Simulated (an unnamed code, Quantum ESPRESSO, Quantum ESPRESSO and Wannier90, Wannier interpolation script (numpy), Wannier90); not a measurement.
# SbAs: spin Hall conductivity from Wannier functions

Wanted: a Wannier model of SbAs with spin–orbit coupling and its spin Hall conductivity.

Calculated with Quantum ESPRESSO and Wannier90; PBE, plane waves, spinors with spin–orbit coupling; Wannier interpolation.

### 1. Set-up

It takes space group R3m (No. 160, trigonal). The conventional cell has a = 4.065 Å, b = 4.065 Å, c = 11.150 Å, α = 90.00°, β = 90.00°, γ = 120.00°. Nearest to Sb lie 6 As at 2.73 to 3.30 Å. Nearest to As lie 6 Sb at 2.73 to 3.30 Å. Farther neighbours are not listed.

As a file:

```cif
data_structure
_symmetry_space_group_name_H-M 'P 1'
_symmetry_Int_Tables_number 1
_cell_length_a 4.3957
_cell_length_b 4.3957
_cell_length_c 4.3957
_cell_angle_alpha 55.088
_cell_angle_beta 55.088
_cell_angle_gamma 55.088
_cell_volume 53.20
loop_
_atom_site_label
_atom_site_type_symbol
_atom_site_fract_x
_atom_site_fract_y
_atom_site_fract_z
_atom_site_occupancy
Sb1 Sb 0.22910 0.22910 0.22910 1
As2 As 0.77090 0.77090 0.77090 1
```

The cell is taken from the Materials Project. The cell comes from a database of computed structures and need not be a phase that has been made.

### 2. The state with spin–orbit coupling

Without spin–orbit coupling the spin Hall conductivity of a non-magnetic crystal vanishes, so the run uses two-component states. It also sets the energy scale for the windows of the Wannier step.

Contents of scf.in:

```
&control
  calculation = 'scf', prefix = 'w', outdir = './tmp', pseudo_dir = './pseudo'
/
&system
  ibrav = 0, nat = 2, ntyp = 2
  ecutwfc = 57
  occupations = 'smearing', smearing = 'fd', degauss = 0.003675
  nbnd = 39
  noncolin = .true., lspinorb = .true.
/
&electrons
  conv_thr = 1e-09, mixing_beta = 0.4, mixing_mode = 'TF', electron_maxstep = 100
/
CELL_PARAMETERS angstrom
 2.03271412 1.17358805 3.71659430
 -2.03271412 1.17358805 3.71659430
 0.00000000 -2.34717609 3.71659430
ATOMIC_SPECIES
 Sb 1.0 Sb.upf
 As 1.0 As.upf
ATOMIC_POSITIONS crystal
 Sb 0.22909841 0.22909841 0.22909841
 As 0.77089959 0.77089959 0.77089959
K_POINTS automatic
 6 6 6 0 0 0
```

Launch:

```console
> OMP_NUM_THREADS=1 mpirun -n 2 pw.x -nk 2 -in scf.in > scf.out
```

Log:

```text
[excerpt: banner, timings and solver notes left out]
Program PWSCF v.7.5 starts
     bravais-lattice index     =            0
     lattice parameter (alat)  =       8.3067  a.u.
     unit-cell volume          =     358.9922 (a.u.)^3
     number of atoms/cell      =            2
     number of atomic types    =            2
     number of electrons       =        30.00
     number of Kohn-Sham states=           39
     kinetic-energy cutoff     =      57.0000  Ry
     charge density cutoff     =     228.0000  Ry
     scf convergence threshold =      1.0E-09
     mixing beta               =       0.4000
     number of iterations used =            8  TF        mixing
     Exchange-correlation= PBE
                           (   1   4   3   4   0   0   0)
     Non magnetic calculation with spin-orbit
     celldm(1)=   8.306697  celldm(2)=   0.000000  celldm(3)=   0.000000
     celldm(4)=   0.000000  celldm(5)=   0.000000  celldm(6)=   0.000000
     crystal axes: (cart. coord. in units of alat)
               a(1) = (   0.462431   0.266985   0.845504 )
               a(2) = (  -0.462431   0.266985   0.845504 )
               a(3) = (   0.000000  -0.533969   0.845504 )
     reciprocal axes: (cart. coord. in units 2 pi/alat)
               b(1) = (  1.081243  0.624256  0.394242 )
               b(2) = ( -1.081243  0.624256  0.394242 )
               b(3) = (  0.000000 -1.248512  0.394242 )
     PseudoPot. # 1 for Sb read from file:
     ./pseudo/Sb.upf
     Pseudo is Norm-conserving + core correction, Zval = 15.0
     Generated using ONCVPSP code by D. R. Hamann
     PseudoPot. # 2 for As read from file:
     ./pseudo/As.upf
     Pseudo is Norm-conserving + core correction, Zval = 15.0
     Generated using ONCVPSP code by D. R. Hamann
     atomic species   valence    mass     pseudopotential
     Sb               15.00     1.00000     Sb( 1.00)
     As               15.00     1.00000     As( 1.00)
      6 Sym. Ops. (no inversion) found
   Cartesian axes
     site n.     atom                  positions (alat units)
         1        Sb     tau(   1) = (   0.0000000   0.0000000   0.5811108  )
         2        As     tau(   2) = (  -0.0000000   0.0000000   1.9553960  )
     number of k points=    32  Fermi-Dirac smearing, width (Ry)=  0.0037
                       cart. coord. in units 2pi/alat
        k(    1) = (   0.0000000   0.0000000   0.0000000), wk =   0.0046296
        k(    2) = (   0.0000000  -0.2080853   0.0657070), wk =   0.0277778
[... cut ...]
   -25.8012 -25.8012 -19.8907 -19.8906 -19.8692 -19.8686 -18.6579 -18.6576
   -18.6419 -18.6418 -18.6271 -18.6267  -1.2697  -1.2572   1.2332   1.2378
     4.9784   5.0403   7.3620   7.3758   8.2617   8.3105  12.4434  12.4677
    12.9565  12.9594  15.5252  15.5613  16.0696  16.0762  18.1932
          k = 0.9010 0.5202-0.2628 (  2608 PWs)   bands (ev):
   -26.5312 -26.5312 -26.5264 -26.5263 -25.8081 -25.8081 -25.8035 -25.8035
   -25.7956 -25.7955 -19.8873 -19.8872 -19.8657 -19.8650 -18.6560 -18.6559
   -18.6351 -18.6350 -18.6267 -18.6258  -1.9235  -1.9151   1.3498   1.3548
     6.5643   6.6623   7.8775   7.9026   9.0864   9.1680  11.9011  12.0457
    12.3330  12.3877  13.5852  13.7243  16.3028  16.3254  19.2282
          k = 0.9010 0.3121-0.1971 (  2620 PWs)   bands (ev):
   -26.5501 -26.5501 -26.5374 -26.5373 -25.8276 -25.8275 -25.8156 -25.8156
   -25.8082 -25.8081 -19.8916 -19.8907 -19.8690 -19.8682 -18.6595 -18.6583
   -18.6404 -18.6397 -18.6284 -18.6277  -1.4163  -1.4025   1.3619   1.3687
     5.3265   5.4362   6.2760   6.3851   9.7961   9.8476  11.0559  11.1004
    14.3581  14.5030  14.5722  14.6979  16.9233  16.9457  17.1783
          k = 0.0000 0.0000-0.5914 (  2596 PWs)   bands (ev):
   -26.5213 -26.5213 -26.5073 -26.5073 -25.8035 -25.8035 -25.7812 -25.7812
   -25.7784 -25.7784 -19.8820 -19.8820 -19.8632 -19.8632 -18.6513 -18.6513
   -18.6294 -18.6294 -18.6263 -18.6263  -2.1115  -2.1115   1.0977   1.0977
     8.6157   8.6157   8.9443   8.9443   9.6405   9.6405  10.8049  10.8049
    11.1762  11.1762  11.7965  11.7965  17.5334  17.5334  19.9437
     the Fermi energy is    10.2120 ev
!    total energy              =    -393.60470471 Ry
     estimated scf accuracy    <          1.6E-10 Ry
     smearing contrib. (-TS)   =      -0.00017538 Ry
     internal energy E=F+TS    =    -393.60452932 Ry
     The total energy is F=E-TS. E is the sum of the following terms:
     one-electron contribution =    -183.40066729 Ry
     hartree contribution      =     106.53556167 Ry
     xc contribution           =     -92.73799404 Ry
     ewald contribution        =    -224.00142966 Ry
     convergence has been achieved in  12 iterations
     XML data file, charge density, pseudopotentials, collected wavefunctions
     Called by init_run:
     Called by electrons:
     Called by c_bands:
     Called by *egterg:
     Called by h_psi:
                                        0.00s GPU  (     917 calls)
     General routines
     Parallel routines
=------------------------------------------------------------------------------=
   JOB DONE.
=------------------------------------------------------------------------------=
=------------------------------------------------------------------------------=
   JOB DONE.
=------------------------------------------------------------------------------=
```

The job ended after 61 s (2 MPI ranks of Arm Neoverse V2, shared host; 2 min of CPU time).

This step gave:

```yaml
fermi_energy: 10.21 eV
```

The run, held to time reversal, converged; its Fermi energy lies at 10.21 eV on this program's zero.

### 3. States along a path

A path that lies mostly off the mesh serves as the test of the interpolation.

Contents of bands.in:

```
&control
  calculation = 'bands', prefix = 'w', outdir = './tmp', pseudo_dir = './pseudo', verbosity = 'low'
/
&system
  ibrav = 0, nat = 2, ntyp = 2
  ecutwfc = 57
  occupations = 'smearing', smearing = 'fd', degauss = 0.003675
  nbnd = 39
  noncolin = .true., lspinorb = .true.
/
&electrons
  conv_thr = 1e-09, mixing_beta = 0.4, mixing_mode = 'TF', electron_maxstep = 100, diago_full_acc = .true.
/
CELL_PARAMETERS angstrom
 2.03271412 1.17358805 3.71659430
 -2.03271412 1.17358805 3.71659430
 0.00000000 -2.34717609 3.71659430
ATOMIC_SPECIES
 Sb 1.0 Sb.upf
 As 1.0 As.upf
ATOMIC_POSITIONS crystal
 Sb 0.22909841 0.22909841 0.22909841
 As 0.77089959 0.77089959 0.77089959
K_POINTS crystal_b
6
 0.00000000 0.00000000 0.00000000 10
 -0.50000000 -0.50000000 -0.50000000 10
 -0.23314036 -0.76685964 -0.50000000 10
 0.23314036 -0.50000000 -0.23314036 10
 -0.00000000 -0.50000000 -0.00000000 10
 0.00000000 0.00000000 0.00000000 10
```

Launch:

```console
> OMP_NUM_THREADS=1 mpirun -n 2 pw.x -nk 2 -in bands.in > bands.out
```

Log:

```text
[excerpt: banner, timings and solver notes left out]
[banner, memory and clock lines left out]
     bravais-lattice index     =            0
     lattice parameter (alat)  =       8.3067  a.u.
     unit-cell volume          =     358.9922 (a.u.)^3
     number of atoms/cell      =            2
     number of atomic types    =            2
     number of electrons       =        30.00
     number of Kohn-Sham states=           39
     kinetic-energy cutoff     =      57.0000  Ry
     charge density cutoff     =     228.0000  Ry
     Exchange-correlation= PBE
[...]
12.9126  12.9736  13.2892  13.2918  16.1848  16.1876  16.3852
          k = 0.0000 0.0000 0.0000 (  2597 PWs)   bands (ev):
   -26.5408 -26.5408 -26.4971 -26.4971 -25.8254 -25.8254 -25.7792 -25.7792
   -25.7724 -25.7724 -19.8905 -19.8905 -19.8579 -19.8579 -18.6616 -18.6616
   -18.6297 -18.6297 -18.6205 -18.6205  -3.3139  -3.3139   4.7296   4.7296
     7.8846   7.8846   8.4216   8.4216   8.6417   8.6417  12.0833  12.0833
    12.9936  12.9936  13.3585  13.3585  16.3990  16.3990  16.4400
     XML data file, pseudopotentials, collected wavefunctions
                                        0.00s GPU  (    2097 calls)
                                        0.00s GPU  (    2097 calls)
```

It took 72 s on 2 MPI ranks.

### 4. States on the Wannier mesh

This interface needs every point of a uniform mesh, without symmetry, and many empty states for the outer window.

Contents of nscf.in:

```
&control
  calculation = 'nscf', prefix = 'w', outdir = './tmp', pseudo_dir = './pseudo', verbosity = 'low'
/
&system
  ibrav = 0, nat = 2, ntyp = 2
  ecutwfc = 57
  occupations = 'smearing', smearing = 'fd', degauss = 0.003675
  nbnd = 46
  noncolin = .true., lspinorb = .true.
  nosym = .true., noinv = .true.
/
&electrons
  conv_thr = 1e-09, mixing_beta = 0.4, mixing_mode = 'TF', electron_maxstep = 100, diago_full_acc = .true.
/
CELL_PARAMETERS angstrom
 2.03271412 1.17358805 3.71659430
 -2.03271412 1.17358805 3.71659430
 0.00000000 -2.34717609 3.71659430
ATOMIC_SPECIES
 Sb 1.0 Sb.upf
 As 1.0 As.upf
ATOMIC_POSITIONS crystal
 Sb 0.22909841 0.22909841 0.22909841
 As 0.77089959 0.77089959 0.77089959
K_POINTS crystal
64
 0.0000000000 0.0000000000 0.0000000000 0.01562500
 0.0000000000 0.0000000000 0.2500000000 0.01562500
 0.0000000000 0.0000000000 0.5000000000 0.01562500
 ... (the rest of the uniform mesh)
```

Launch:

```console
> OMP_NUM_THREADS=1 mpirun -n 2 pw.x -nk 2 -in nscf.in > nscf.out
```

Log:

```text
[excerpt: banner, timings and solver notes left out]
[banner, memory and clock lines left out]
     bravais-lattice index     =            0
     lattice parameter (alat)  =       8.3067  a.u.
     unit-cell volume          =     358.9922 (a.u.)^3
     number of atoms/cell      =            2
     number of atomic types    =            2
     number of electrons       =        30.00
     number of Kohn-Sham states=           46
     kinetic-energy cutoff     =      57.0000  Ry
     charge density cutoff     =     228.0000  Ry
[...]
-25.7831 -25.7831 -19.8891 -19.8887 -19.8625 -19.8625 -18.6582 -18.6582
   -18.6356 -18.6353 -18.6223 -18.6223  -2.8401  -2.8401   2.7422   2.7422
     8.3735   8.3735   8.7479   8.7487   9.2482   9.2482  11.6258  11.6258
    12.1439  12.1486  12.1613  12.1613  16.0639  16.0639  17.3588  17.3656
    17.3656  17.3725  20.3817  20.3817  20.8042  20.8042
     the Fermi energy is     9.9484 ev
     (compare with:    10.2120 eV, computed in scf)
     XML data file, pseudopotentials, collected wavefunctions
                                        0.00s GPU  (    1842 calls)
                                        0.00s GPU  (    1842 calls)
```

It took 1.9 min on 2 MPI ranks; 3.7 min of CPU time.

### 5. The interface to Wannier90

Overlaps between neighbouring points give spreads and the position operator; the spin matrices serve the spin current.

Contents of pw2wan.in:

```
&inputpp
  outdir = './tmp', prefix = 'w', seedname = 'w'
  write_mmn = .true., write_amn = .true., write_spn = .true., spn_formatted = .true.
/
```

Launch:

```console
> OMP_NUM_THREADS=1 mpirun -n 2 pw2wannier90.x -in pw2wan.in > pw2wannier90.out
```

Log:

```text
[excerpt: banner, timings and solver notes left out]
[banner, memory and clock lines left out]
     Reading nscf_save data
     ./tmp/w.save/
     IMPORTANT: XC functional enforced from input :
     Exchange-correlation= PBE
                           (   1   4   3   4   0   0   0)
     Any further DFT definition will be discarded
     Please, verify this is what you really want
     Reading collected, re-writing distributed wavefunctions
      Spin CASE ( non-collinear )
  Wannier mode is: standalone
  -----------------
  *** Reading nnkp
  -----------------
[...]
0.000000    0.000000    0.581115  1  1  1    1.000000
[... cut ...]
  *** Compute  A projections
  Number of local k points =       64
  AMN calculated
  ---------------
  *** Compute  M
  ---------------
  Number of local k points =       64
  MMN calculated
  ------------------
  *** Compute  Spin
  ------------------
  Number of local k points =       64
  SPIN calculated
  *** Orbital terms are not computed
  *** SHC terms are not computed
  ----------------
  *** Write bands
  ----------------
  *** Plot info is not printed
  *** Parity info is not printed
  ------------
  *** Stop pp
  ------------
     Internal routines:
     Internal routines:
```

Run time: 18 s. Hardware: 2 MPI ranks; 35 s of CPU time.

### 6. Wannier90

The subspace is chosen for smoothness across the zone with the frozen states kept; with no localisation steps the functions are the projections of the trial orbitals on that subspace.

Contents of w.win:

```
num_wann = 16
num_bands = 26
exclude_bands = 1-20
dis_win_max = 18.27
dis_froz_max = 11.31
dis_num_iter = 100
dis_conv_tol = 1e-7
dis_mix_ratio = 0.8
num_iter = 0
conv_tol = 1e-6
conv_window = 4
num_print_cycles = 50
guiding_centres = true
spinors = true
spn_formatted = true
write_u_matrices = true
begin projections
f=0.229098,0.229098,0.229098:s;p
f=0.770900,0.770900,0.770900:s;p
end projections
begin unit_cell_cart
ang
 2.03271412 1.17358805 3.71659430
 -2.03271412 1.17358805 3.71659430
 0.00000000 -2.34717609 3.71659430
end unit_cell_cart
begin atoms_frac
Sb 0.22909841 0.22909841 0.22909841
As 0.77089959 0.77089959 0.77089959
end atoms_frac
mp_grid = 4 4 4
begin kpoints
 0.0000000000 0.0000000000 0.0000000000
 0.0000000000 0.0000000000 0.2500000000
 0.0000000000 0.0000000000 0.5000000000
 ... (the rest of the uniform mesh)
end kpoints
```

Launch:

```console
> OMP_NUM_THREADS=1 mpirun -n 2 wannier90.x w > wannier90.out
```

Log:

```text
[excerpt: banners, tables of k-points and intermediate centres left out]
                                    SYSTEM
                                    ------
                              Lattice Vectors (Ang)
                    a_1     2.032714   1.173588   3.716594
                    a_2    -2.032714   1.173588   3.716594
                    a_3     0.000000  -2.347176   3.716594
                   Unit Cell Volume:      53.19715  (Ang^3)
                        Reciprocal-Space Vectors (Ang^-1)
                    b_1     1.545516   0.892304   0.563525
                    b_2    -1.545516   0.892304   0.563525
                    b_3    -0.000000  -1.784608   0.563525
 *----------------------------------------------------------------------------*
 |   Site       Fractional Coordinate          Cartesian Coordinate (Ang)     |
 +----------------------------------------------------------------------------+
 | sb   1   0.22910   0.22910   0.22910   |    0.00000   0.00000   2.55440    |
 | as   1   0.77090   0.77090   0.77090   |   -0.00000   0.00000   8.59536    |
 *----------------------------------------------------------------------------*
                                ------------
                                K-POINT GRID
                                ------------
             Grid size =  4 x  4 x  4      Total points =   64
 *---------------------------------- MAIN ------------------------------------*
 |  Number of Wannier Functions               :                16             |
 |  Number of Objective Wannier Functions     :                16             |
 |  Number of input Bloch states              :                26             |
[... cut ...]
                   ------------------------------------------
 +---------------------------------------------------------------------+<-- DIS
 |  Iter     Omega_I(i-1)      Omega_I(i)      Delta (frac.)    Time   |<-- DIS
 +---------------------------------------------------------------------+<-- DIS
[... further iterations ...]
             <<<      Delta < 1.000E-07  over  3 iterations     >>>
             <<< Disentanglement convergence criteria satisfied >>>
        Final Omega_I    22.27798217 (Ang^2)
 +----------------------------------------------------------------------------+
 Writing checkpoint file w.chk... done
 *------------------------------- WANNIERISE ---------------------------------*
[... further iterations ...]
 | Iter  Delta Spread     RMS Gradient      Spread (Ang^2)  |<-- CONV
 +--------------------------------------------------------------------+<-- CONV
 Initial State
      0     0.328E+02     0.0000000000       32.7795690055  <-- CONV
 Final State
  WF centre and spread    1  ( -0.000000, -0.000000,  2.543738 )     1.53224935
  WF centre and spread    2  (  0.000000, -0.000000,  2.543738 )     1.53224935
  WF centre and spread    3  ( -0.000000, -0.000000,  2.554013 )     2.47395074
  WF centre and spread    4  ( -0.000000, -0.000000,  2.554013 )     2.47395074
  WF centre and spread    5  ( -0.000000, -0.071321,  2.628378 )     2.50099723
  WF centre and spread    6  ( -0.000000, -0.071321,  2.628378 )     2.50099723
  WF centre and spread    7  (  0.000000,  0.074759,  2.628344 )     2.50105683
  WF centre and spread    8  (  0.000000,  0.074759,  2.628344 )     2.50105683
  WF centre and spread    9  ( -0.000000,  0.000000,  8.602332 )     1.19730499
  WF centre and spread   10  ( -0.000000,  0.000000,  8.602332 )     1.19730499
  WF centre and spread   11  (  0.000000, -0.000000,  8.601582 )     2.01699420
  WF centre and spread   12  (  0.000000, -0.000000,  8.601582 )     2.01699420
  WF centre and spread   13  (  0.000000,  0.061333,  8.569316 )     2.08359841
  WF centre and spread   14  (  0.000000,  0.061333,  8.569316 )     2.08359840
  WF centre and spread   15  ( -0.000000, -0.063590,  8.569335 )     2.08363277
  WF centre and spread   16  ( -0.000000, -0.063590,  8.569335 )     2.08363277
  Sum of centres and spreads (  0.000000,  0.002360, 89.394077 )    32.77956901
         Spreads (Ang^2)       Omega I      =    22.277982173
        ================       Omega D      =     0.058406676
                               Omega OD     =    10.443180157
    Final Spread (Ang^2)       Omega Total  =    32.779569006
 Writing checkpoint file w.chk... done
 *---------------------------------------------------------------------------*
 |                               PLOTTING                                    |
 *---------------------------------------------------------------------------*
 All done: wannier90 exiting
```

Hardware: 2 MPI ranks.

Read from the output:

* gauge-invariant spread: 22.28 Å²
* diagonal spread: 0.05841 Å²
* off-diagonal spread: 10.44 Å²
* total spread: 32.78 Å²

[end of part 1 of 3]

[Logs and program files are shortened in this print: banners, set-up blocks, solver, clock and traceback lines can be left out without a mark of their own.]

[Logs are printed without paths, hosts, clocks, repeated set-up lines and the standing remarks that a program may print on its own settings, such as how far it seeks lower states.]

[Hosts, paths, dates, database ids (printed as entryN), source tags and the programs' standing remarks are cut or masked in the printed files.]

[Where a cell is said to come from a database of computed structures, the database is the Materials Project.]

[Lattice constants of own cells that a recipe calls measured were typed without a cited source.]
